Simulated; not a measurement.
# Angle-resolved view of the (001) face of NbRu (slab Nb3Ru4)

Wanted: the bands by layer, the work function or ionisation potential, and valence spectra of the (001) face of NbRu (slab Nb3Ru4).

Calculated with an electronic-structure code; DFT, LDA, plane-wave PAW, default files, scalar-relativistic.

### Step 1. Starting point

The structure is tetragonal, space group P4/mmm (No. 123). The conventional cell has a = 3.000 Å, b = 3.000 Å, c = 3.380 Å, α = 90.00°, β = 90.00°, γ = 90.00°. Nearest to Ru lie 8 Nb at 2.71 Å and 4 Ru at 3.00 Å. Nb has 8 Ru at 2.71 Å and 4 Nb at 3.00 Å nearest. Farther neighbours are not listed.

As a file:

```cif
data_structure
_symmetry_space_group_name_H-M 'P 1'
_symmetry_Int_Tables_number 1
_cell_length_a 3.0000
_cell_length_b 3.0000
_cell_length_c 3.3800
_cell_angle_alpha 90.000
_cell_angle_beta 90.000
_cell_angle_gamma 90.000
_cell_volume 30.42
loop_
_atom_site_label
_atom_site_type_symbol
_atom_site_fract_x
_atom_site_fract_y
_atom_site_fract_z
_atom_site_occupancy
Ru1 Ru 0.50000 0.50000 0.50000 1
Nb2 Nb 0.00000 0.00000 0.00000 1
```

### Step 2. The crystal that the slab is cut from

The crystal itself, as given and without relaxation, is the reference for what the surface changes.

File input.yaml:

```yaml
crystal:
  lattice:
    - [3.0, 0.0, 0.0]
    - [0.0, 3.0, 0.0]
    - [0.0, 0.0, 3.38]
  atoms:
    - { symbol: Ru, position: [0.5, 0.5, 0.5] }
    - { symbol: Nb, position: [0.0, 0.0, 0.0] }
kpoints:
  mp_grid: { grid: [14, 14, 12] }
scf:
  occupations: { method: fermi_dirac, width: 0.05 }
  n_extra_bands: 12
hamiltonian:
  xc: lda
  pseudopotentials: { kind: paw }
output:
  forces: true
  stress: true
  efg: { contact_densities: true }
  dos:
    projected: true
    de: 0.05
    e_range: [-30, 12]
    nscf_kmesh: { grid: [18, 18, 16] }
```

Launch:

```console
$ dft run input.yaml --threads 4 --pin off --max-ram 8192MiB --backend cpu --events-out ev --progress --plain --runs-dir out
```

Numbers of over 12 decimals in the logs are rounded to 6 here.

The program printed:

```text
scf.n_extra_bands = 12 over 15 filled bands (N_el = 29.0): the run solves 27 bands
Nb, Ru: output.efg is read without spin–orbit coupling, which moves field gradients at and beside such atoms by some per cent and up to a factor of two; PAW files take it under magnetization.noncollinear and magnetization.spin_orbit
Engine: dft, x86_64-unknown-linux-gnu
Pseudopotentials: kind: paw
Pseudopotential: Ru, paw, valence charge 16, recommended cutoff 420 eV (normal), Ru.paw
Pseudopotential: Nb, paw, valence charge 13, recommended cutoff 420 eV (normal), Nb.paw
Functional definition: SPW92
  exchange = slater_x
  correlation = pw_c
Crystal: 2 atoms, lattice volume = 30.420 Å³
Basis set: ecut = 420 eV, 595 PW (Γ)
Bands: 27, of which v1, the nominal top of the filled ones, is band 15 counted from 1 (14 counted from 0)
Symmetry: 16 space group operations
Space group: P4/mmm (ITA 123), of the structure as read, at distance tolerance 3.1e-5 Å
k-points: 252 of 2352
Non-local potential: Ru, projectors of the file, l = 0: 3, l = 1: 2, l = 2: 2, l = 3: 1
Non-local potential: Nb, projectors of the file, l = 0: 3, l = 1: 2, l = 2: 2, l = 3: 1
PAW form: soft (Blöchl's): semilocal exchange-correlation on the pseudo side does not see the compensation charge
PAW frozen core: Ru, regenerated for the run's functional, and the local potential with it (the file was generated under x = pbe(κ = 0.804, μ = 0.219515), c = pbe(β = 0.066725))
PAW frozen core: Nb, regenerated for the run's functional, and the local potential with it (the file was generated under x = pbe(κ = 0.804, μ = 0.219515), c = pbe(β = 0.066725))
PAW one-centre angular grid: Ru, 590 points (default); XC on 64 Gauss nodes
PAW one-centre angular grid: Nb, 590 points (default); XC on 64 Gauss nodes
Initial density: superposition of atomic densities (neutral atoms: chi_scale 0, normalization atom), corrected by the library's trained network
Initial wavefunctions: pseudopotential atomic-orbital guess
Functional: x = slater, c = lda
SCF iter   1: F=—  HF=-10201.228450 eV  |F-HF|=—  |Δ(HF+E_count)|=         —  Δρ=7.13e-3  dr2=5.70e-3  ethr=1.77e-3  ⟨swp⟩=5.1  Hψ=30748  notcnv=0  defer=183
preconditioner: auto → none  [metal: Δε(μ)=0.012 eV  Ē_g=13.178 eV  σ=0.050 eV  W_gap=0.06  n_scr=6 (ndim 8)  ℏωp=24.3 eV  f_vac=0.000  D(μ)=2.25/eV (n_scr^D=26)  sad-step TF]
SCF iter   2: F=—  HF=-10201.227878 eV  |F-HF|=—  |Δ(HF+E_count)|=   5.72e-4  Δρ=4.18e-3  dr2=3.36e-3  ethr=1.96e-5  ⟨swp⟩=2.1  Hψ=10390  notcnv=0  defer=754
SCF iter   3: F=—  HF=-10201.227267 eV  |F-HF|=—  |Δ(HF+E_count)|=   6.11e-4  Δρ=5.07e-4  dr2=1.26e-4  ethr=1.16e-5  ⟨swp⟩=1.2  Hψ=5578  notcnv=0  defer=754
SCF iter   4: F=—  HF=-10201.227243 eV  |F-HF|=—  |Δ(HF+E_count)|=   2.31e-5  Δρ=1.25e-4  dr2=7.28e-6  ethr=4.34e-7  ⟨swp⟩=1.2  Hψ=5595  notcnv=0  defer=754
SCF iter   5: F=—  HF=-10201.227242 eV  |F-HF|=—  |Δ(HF+E_count)|=   1.01e-6  Δρ=2.12e-5  dr2=1.16e-7  ethr=2.51e-8  ⟨swp⟩=2.1  Hψ=8262  notcnv=0  defer=754
SCF iter   6: F=-10201.227242 eV  HF=-10201.227242 eV  |F-HF|=1.99e-9  |Δ(HF+E_count)|=   2.97e-8  Δρ=5.40e-6  dr2=4.70e-9  ethr=3.45e-10  ⟨swp⟩=8.1  Hψ=29428  notcnv=0
SCF 1 converged in 6 iterations: F = -10201.227242 eV  dr2 = 4.70e-9
  greatest PAW one-centre occupation: 1.000 electrons in one spin orbital (limit 2), on the Ru atom at site 0 (counted from 0), in its partial waves of l = 0
NSCF: frozen V_eff on 495 k-points
SCF converged after 6 iterations
Free energy (F): -10201.227242 eV
Harris-Foulkes:  -10201.227242 eV  (|F-HF|=1.99e-9)
Internal energy: -10201.208319 eV  (E = F + TS)
E sigma→0 (E₀):  -10201.217781 eV
Entropy (-TS):   -0.018923 eV (-9.462 meV/atom)
Fermi energy:    21.385124 eV
--- Per-component energies (eV) ---
  E_band       = -120.041844
  E_kinetic    = 913.443083
  E_local      = -2015.954112  (includes V_loc(G=0)·N_el)
  E_nonlocal   = 472.431399
  E_hartree    = 649.924961
  E_xc         = -365.400485
  E_vxc        = -453.390027  (∫ρ·V_xc dr)
  E_paw        = -6306.749206  (= ΣΔE_a)
  E_vpaw       = -336.423402  (= ΣTr[D̂ρ^β])
  E_aug_tail   = -0.000220  (compensation charges beyond the density's cutoff)
  E_ewald      = -3549.901119
  E_core_change = 0.997379  (= ΣΔE_core)
  E_smearing   = -0.018923  (= −TS)
  E_closure    = 0.000000  (closes the sum)
  Σ components = -10201.227242   (vs F -10201.227242, Δ=0.00e0)
--- Forces (eV/Å), atoms counted from 1 ---
  atom   1  Ru     0.00000000     0.00000000     0.00000000
  atom   2  Nb    -0.00000000     0.00000000     0.00000000
  max |Σ_I F_I| component: 4.85e-29 eV/Å
--- Stress (GPa, compression-positive) ---
       -0.145954       0.000000       0.000000
        0.000000      -0.145954       0.000000
        0.000000       0.000000      -0.951581
  P = ⅓ Tr σ = -0.4145 GPa (-4.145 kbar)
--- PAW observables at the nuclei: V_zz in 10²¹ V/m², potentials from the cell's mean, atoms counted from 1 ---
  atom   1  Ru V_zz =    +3.966047   η = 0.0000   by run symmetry: allowed
            electrostatic potential = -6803.846367 V   contact ρ = 716493.687187 e/Å³
  atom   2  Nb V_zz =    -0.204582   η = 0.0000   by run symmetry: allowed
            electrostatic potential = -6148.356897 V   contact ρ = 538593.521704 e/Å³
--- Band table (eV; the first three rows and the last of 252) ---
  k-point 0: bands = [... 11 lower, 19.0338, 19.0338, 20.0533, 21.6302, 23.1171, 25.2296, 25.4487, 25.4487, ... 8 higher]
  k-point 1: bands = [... 11 lower, 19.0616, 19.0616, 20.0910, 21.4729, 23.0963, 25.1310, 25.1310, 25.1519, ... 8 higher]
  k-point 2: bands = [... 11 lower, 19.1466, 19.1466, 20.1992, 21.0394, 23.0136, 24.3954, 24.3954, 24.9365, ... 8 higher]
  k-point 251: bands = [... 11 lower, 18.2636, 18.8460, 18.8460, 21.1342, 21.9584, 24.5743, 25.8535, 29.2957, ... 8 higher]
```

Wall time 5.2 s (4 threads of AMD EPYC 7B13 (Zen 3), shared host); peak memory 0.56 GiB; 18 s of CPU time.

The column dr2 measures how far the density is from self-consistency, as an energy; F and HF (Harris–Foulkes) agree once it is small.

Numbers from this step:

| Item | Value |
| --- | --- |
| free energy | -10201.2272 eV |
| energy at zero smearing | -10201.2178 eV |
| smearing term TS | 0.01892 eV |
| Fermi energy | 21.39 eV |
| symmetry operations | 16 |
| pressure | -0.4145 GPa |
| zero of energy | Fermi level |
| share of occupied states in no projected shell | 0.0116 of the occupied states in the window |
| DOS at the Fermi level | 2.434 states/eV/cell |

Recipe: projected DOS times atomic cross section and asymmetry factor (linear light, 54.7° from the polarisation), occupied states only, Fermi edge at 20 K, a Lorentzian width of 0.05 eV growing by 0.08 eV per eV of binding energy, and a resolution of 0.2 eV. Curves are cut 10 eV under the photon energy, above any shell that the free atom's threshold puts out of reach, or at the lower edge of the window: 9 eV at 21.2 eV, 9 eV at 150 eV, 9 eV at 1486.7 eV, 9 eV at 2984.3 eV and 9 eV at 9251.7 eV. Matrix elements of the solid and inelastic losses aren't modelled, nor non-dipole terms, which matter above 3 keV.

Share of each shell in the spectrum's area (%), by photon energy:

| shell | 21.2 eV | 150 eV | 1486.7 eV | 2984.3 eV | 9251.7 eV |
| --- | --- | --- | --- | --- | --- |
| Ru 5s | 0.0 | 1.1 | 1.3 | 3.1 | 14.1 |
| Ru 4d | 56.8 | 64.1 | 75.7 | 74.2 | 59.0 |
| Nb 5s | 0.0 | 1.1 | 1.2 | 2.7 | 12.0 |
| Nb 4d | 43.0 | 33.6 | 21.7 | 19.6 | 14.1 |

At the Fermi level the DOS is 2.43 states/eV a cell, and on the broadened curves Nb 4d holds 53 % of the total there.

### Step 3. Relaxing the atoms

System of this step: Nb3Ru4. The cell holds 7 atoms: 4 Ru and 3 Nb. Its edges and angles: a = 3.000 Å, b = 3.000 Å, c = 24.140 Å, α = 90.0°, β = 90.0°, γ = 90.0°. It derives from NbRu. How the cell was made: not stoichiometric; both faces alike. Regions: L1, 1 atom (1 Ru); L2, 1 atom (1 Nb); L3, 1 atom (1 Ru); mid, 1 atom (1 Nb); rest, 3 atoms (2 Ru and 1 Nb). Vacuum lies along c.

Levels and vacuum steps follow bond lengths, so the atoms are relaxed first. 3 atoms are held to stand for the bulk.

File input.yaml:

```yaml
crystal:
  lattice:
    - [3.0, 0.0, 0.0]
    - [0.0, 3.0, 0.0]
    - [0.0, 0.0, 24.14]
  atoms:
    - { symbol: Ru, position: [0.5, 0.5, 0.710024855] }
    - { symbol: Nb, position: [1.0, 1.0, 0.64001657] }
    - { symbol: Ru, position: [0.5, 0.5, 0.570008285] }
    - { symbol: Nb, position: [1.0, 1.0, 0.5] }
    - { symbol: Ru, position: [0.5, 0.5, 0.429991715] }
    - { symbol: Nb, position: [1.0, 1.0, 0.35998343] }
    - { symbol: Ru, position: [0.5, 0.5, 0.289975145] }
kpoints:
  mp_grid: { grid: [10, 10, 1] }
scf:
  occupations: { method: fermi_dirac, width: 0.05 }
  n_extra_bands: 8
hamiltonian:
  xc: lda
  pseudopotentials: { kind: paw }
output:
  forces: true
  write_potential: true
  volumetric_format: []
relax:
  f_tol: 0.03
  max_steps: 45
  constraints: [{ sites: [2, 3, 4] }]
```

The program printed:

```text
[...]
Crystal: 7 atoms, lattice volume = 217.260 Å³
Basis set: ecut = 420 eV, 4153 PW (Γ)
Bands: 60, of which v1, the nominal top of the filled ones, is band 52 counted from 1 (51 counted from 0)
Symmetry: 16 space group operations
[...]
k-points: 21 of 100
[...]
SCF iter   1: F=—  HF=-36358.164247 eV  |F-HF|=—  |Δ(HF+E_count)|=         —  Δρ=9.40e-3  dr2=1.43e0  ethr=1.77e-3  ⟨swp⟩=8.8  Hψ=5837  notcnv=0
[...]
SCF iter   7: F=-36358.124031 eV  HF=-36358.124032 eV  |F-HF|=2.25e-7  |Δ(HF+E_count)|=   2.14e-6  Δρ=1.67e-5  dr2=1.04e-6  ethr=2.18e-8  ⟨swp⟩=12.9  Hψ=12021  notcnv=0
SCF 1 converged in 7 iterations: F = -36358.124031 eV  dr2 = 1.04e-6
  Residual-converged pass: ⟨swp⟩=1.0  Hψ=1344  notcnv=0  max |occ|·‖R‖ = 7.1e-9 eV (tolerance 1.0e-8 eV)  dr2=1.04e-6  dr2_onsite=1.86e-8  max |Δocc| = 3.6e-10
[...]
relax step   1: F+E_penalty+E_count = -36358.12403140 eV  Δ(F+E_penalty+E_count) = +0.000e0 eV  max|allowed force component| = 2.121e0 eV/Å  Δτ_max = 0.0000 Å  (7 SCF iters, dr2 threshold 2.25e-5 eV, accepted)
[...]
iter 1 solved again at ethr=1.34e-3 eV; its pass at ethr=3.10e-3 eV (dr2=1.38e0 eV) is discarded
[...]
SCF iter   7: F=-36358.814710 eV  HF=-36358.814718 eV  |F-HF|=8.61e-6  |Δ(HF+E_count)|=   3.95e-6  Δρ=4.17e-5  dr2=1.53e-5  ethr=9.71e-8  ⟨swp⟩=12.6  Hψ=12313  notcnv=0
SCF 2 converged in 7 iterations: F = -36358.814710 eV  dr2 = 1.53e-5
relax step   2: F+E_penalty+E_count = -36358.81470978 eV  Δ(F+E_penalty+E_count) = -6.907e-1 eV  max|allowed force component| = 4.364e-1 eV/Å  Δτ_max = 0.1947 Å  (7 SCF iters, dr2 threshold 1.00e-4 eV, accepted)
SCF iter   1: F=—  HF=-36359.155460 eV  |F-HF|=—  |Δ(HF+E_count)|=         —  Δρ=2.74e-2  dr2=7.24e0  ethr=3.10e-3  ⟨swp⟩=6.0  Hψ=3354  notcnv=0
[...]
SCF iter   8: F=-36358.872640 eV  HF=-36358.872642 eV  |F-HF|=1.74e-6  |Δ(HF+E_count)|=   1.59e-9  Δρ=2.62e-5  dr2=2.85e-6  ethr=1.16e-8  ⟨swp⟩=13.2  Hψ=11779  notcnv=0
SCF 3 converged in 8 iterations: F = -36358.872640 eV  dr2 = 2.85e-6
[...]
relax step   3: F+E_penalty+E_count = -36358.87263985 eV  Δ(F+E_penalty+E_count) = -5.793e-2 eV  max|allowed force component| = 3.272e-1 eV/Å  Δτ_max = 0.1546 Å  (8 SCF iters, dr2 threshold 1.19e-5 eV, accepted)
[...]
relax step   4: F+E_penalty+E_count = -36358.87997487 eV  Δ(F+E_penalty+E_count) = -7.335e-3 eV  max|allowed force component| = 3.107e-2 eV/Å  Δτ_max = 0.0281 Å  (6 SCF iters, dr2 threshold 6.69e-6 eV, accepted)
SCF iter   1: F=—  HF=-36358.879790 eV  |F-HF|=—  |Δ(HF+E_count)|=         —  Δρ=6.22e-4  dr2=2.35e-3  ethr=3.70e-5  ⟨swp⟩=2.0  Hψ=1725  notcnv=0  defer=3
[...]
SCF iter   7: F=-36358.880085 eV  HF=-36358.880085 eV  |F-HF|=2.27e-8  |Δ(HF+E_count)|=   9.23e-9  Δρ=2.31e-6  dr2=2.95e-8  ethr=9.71e-11  ⟨swp⟩=11.1  Hψ=9759  notcnv=0
SCF 5 converged in 7 iterations: F = -36358.880085 eV  dr2 = 2.95e-8
relax step   5: F+E_penalty+E_count = -36358.88008526 eV  Δ(F+E_penalty+E_count) = -1.104e-4 eV  max|allowed force component| = 5.747e-3 eV/Å  Δτ_max = 0.0052 Å  (7 SCF iters, accepted)
NSCF: frozen V_eff on 21 k-points
the search or the solves at the SCF's close seem to have found levels that the self-consistency loop had missed (the run counts 1). By its estimate they hold under 1e-12 electrons; where the run keeps them, the occupations were computed again with them
WARN: The output density's exchange-correlation potential varies sharply where the density is thin. Do not read a vacuum level from v_tot or v_xc, or from such a field of the output density. On a cell that repeats whose density bears no net charge and no dipole along the vacuum's axis use v_es (v_loc + v_h of the components); under efield.dipole_correction with no amplitude use v_es + v_field, which holds any externa [...]
SCF converged after 7 iterations
Free energy (F): -36358.880085 eV
[...]
Internal energy: -36358.807813 eV  (E = F + TS)
E sigma→0 (E₀):  -36358.843949 eV
Entropy (-TS):   -0.072272 eV (-10.325 meV/atom)
Fermi energy:    7.966107 eV
[...]
--- Forces (eV/Å), atoms counted from 1 ---
  atom   1  Ru     0.00000000     0.00000000     0.00574709
  atom   2  Nb     0.00000000     0.00000000    -0.00409076
  atom   3  Ru     0.00000000     0.00000000     0.18054843
  atom   4  Nb     0.00000000     0.00000000     0.00000000
  atom   5  Ru     0.00000000     0.00000000    -0.18054843
  atom   6  Nb     0.00000000     0.00000000     0.00409076
  atom   7  Ru     0.00000000     0.00000000    -0.00574709
  max |Σ_I F_I| component: 6.94e-18 eV/Å
--- Band table (eV; the first three rows and the last of 21) ---
  k-point 0: bands = [... 48 lower, 6.7636, 6.7636, 7.2193, 7.4723, 7.5483, 7.6533, 8.0712, 8.5217, ... 4 higher]
  k-point 1: bands = [... 48 lower, 6.8514, 7.1072, 7.1236, 7.1794, 7.7687, 7.9765, 8.2324, 8.4980, ... 4 higher]
  k-point 2: bands = [... 48 lower, 6.6364, 7.0037, 7.0776, 7.7215, 7.7502, 8.2601, 8.5794, 8.6179, ... 4 higher]
  k-point 20: bands = [... 48 lower, 8.3881, 8.5452, 8.5628, 8.6582, 8.9610, 8.9611, 9.1146, 10.0546, ... 4 higher]
--- Relaxed structure (5 steps of the walk, 5 accepted, 0 SCFs on fresh bases) ---
  F+E_penalty+E_count = -36358.88008526 eV   max|allowed force component| = 5.747e-3 eV/Å
  atoms:
    - { symbol: Ru, position: [0.5, 0.5, 0.695968] }
    - { symbol: Nb, position: [1.0, 1.0, 0.639743] }
    - { symbol: Ru, position: [0.5, 0.5, 0.570008285] }
    - { symbol: Nb, position: [1.0, 1.0, 0.5] }
    - { symbol: Ru, position: [0.5, 0.5, 0.429992] }
    - { symbol: Nb, position: [1.0, 1.0, 0.360257] }
    - { symbol: Ru, position: [0.5, 0.5, 0.304032] }
```

Run time: 14 s. Hardware: 4 threads; peak memory 0.76 GiB.

The steps of the relaxation:

| step | energy less that of the first step (eV) | largest force component (eV/Å) |
| --- | --- | --- |
| 1 | 0.0000 | 2.1208 |
| 2 | -0.6907 | 0.4364 |
| 3 | -0.7486 | 0.3272 |
| 4 | -0.7559 | 0.0311 |
| 5 | -0.7561 | 0.0057 |

Forces are held to the 16 operations that the run works with; a distortion that breaks them can't arise in this run.

The atoms that moved most (Å):

| atom | dx | dy | dz | length |
| --- | --- | --- | --- | --- |
| Ru7 | 0.000 | 0.000 | 0.339 | 0.339 |
| Ru1 | 0.000 | 0.000 | -0.339 | 0.339 |
| Nb6 | 0.000 | 0.000 | 0.007 | 0.007 |
| Nb2 | 0.000 | 0.000 | -0.007 | 0.007 |

This step gave:

| Item | Value |
| --- | --- |
| free energy | -36358.8801 eV |
| energy at zero smearing | -36358.8439 eV |
| smearing term TS | 0.07227 eV |
| Fermi energy | 7.966 eV |
| work function, upper face | 4.732 eV |
| work function, lower face | 4.732 eV |

The relaxation ends 108 meV an atom lower, with a largest force component of 0.0057 eV/Å on the free atoms.

[end of part 1 of 3]

[Logs are printed without paths, hosts, clocks, repeated set-up lines and the standing remarks that a program may print on its own settings, such as how far it seeks lower states.]

[Hosts, paths, dates, database ids (printed as entryN), source tags and the programs' standing remarks are cut or masked in the printed files.]

[Maps of the electrostatic potential energy from the program leave out the sawtooth potential of an applied field or a dipole correction, so their vacuum need not be flat; work functions include it.]
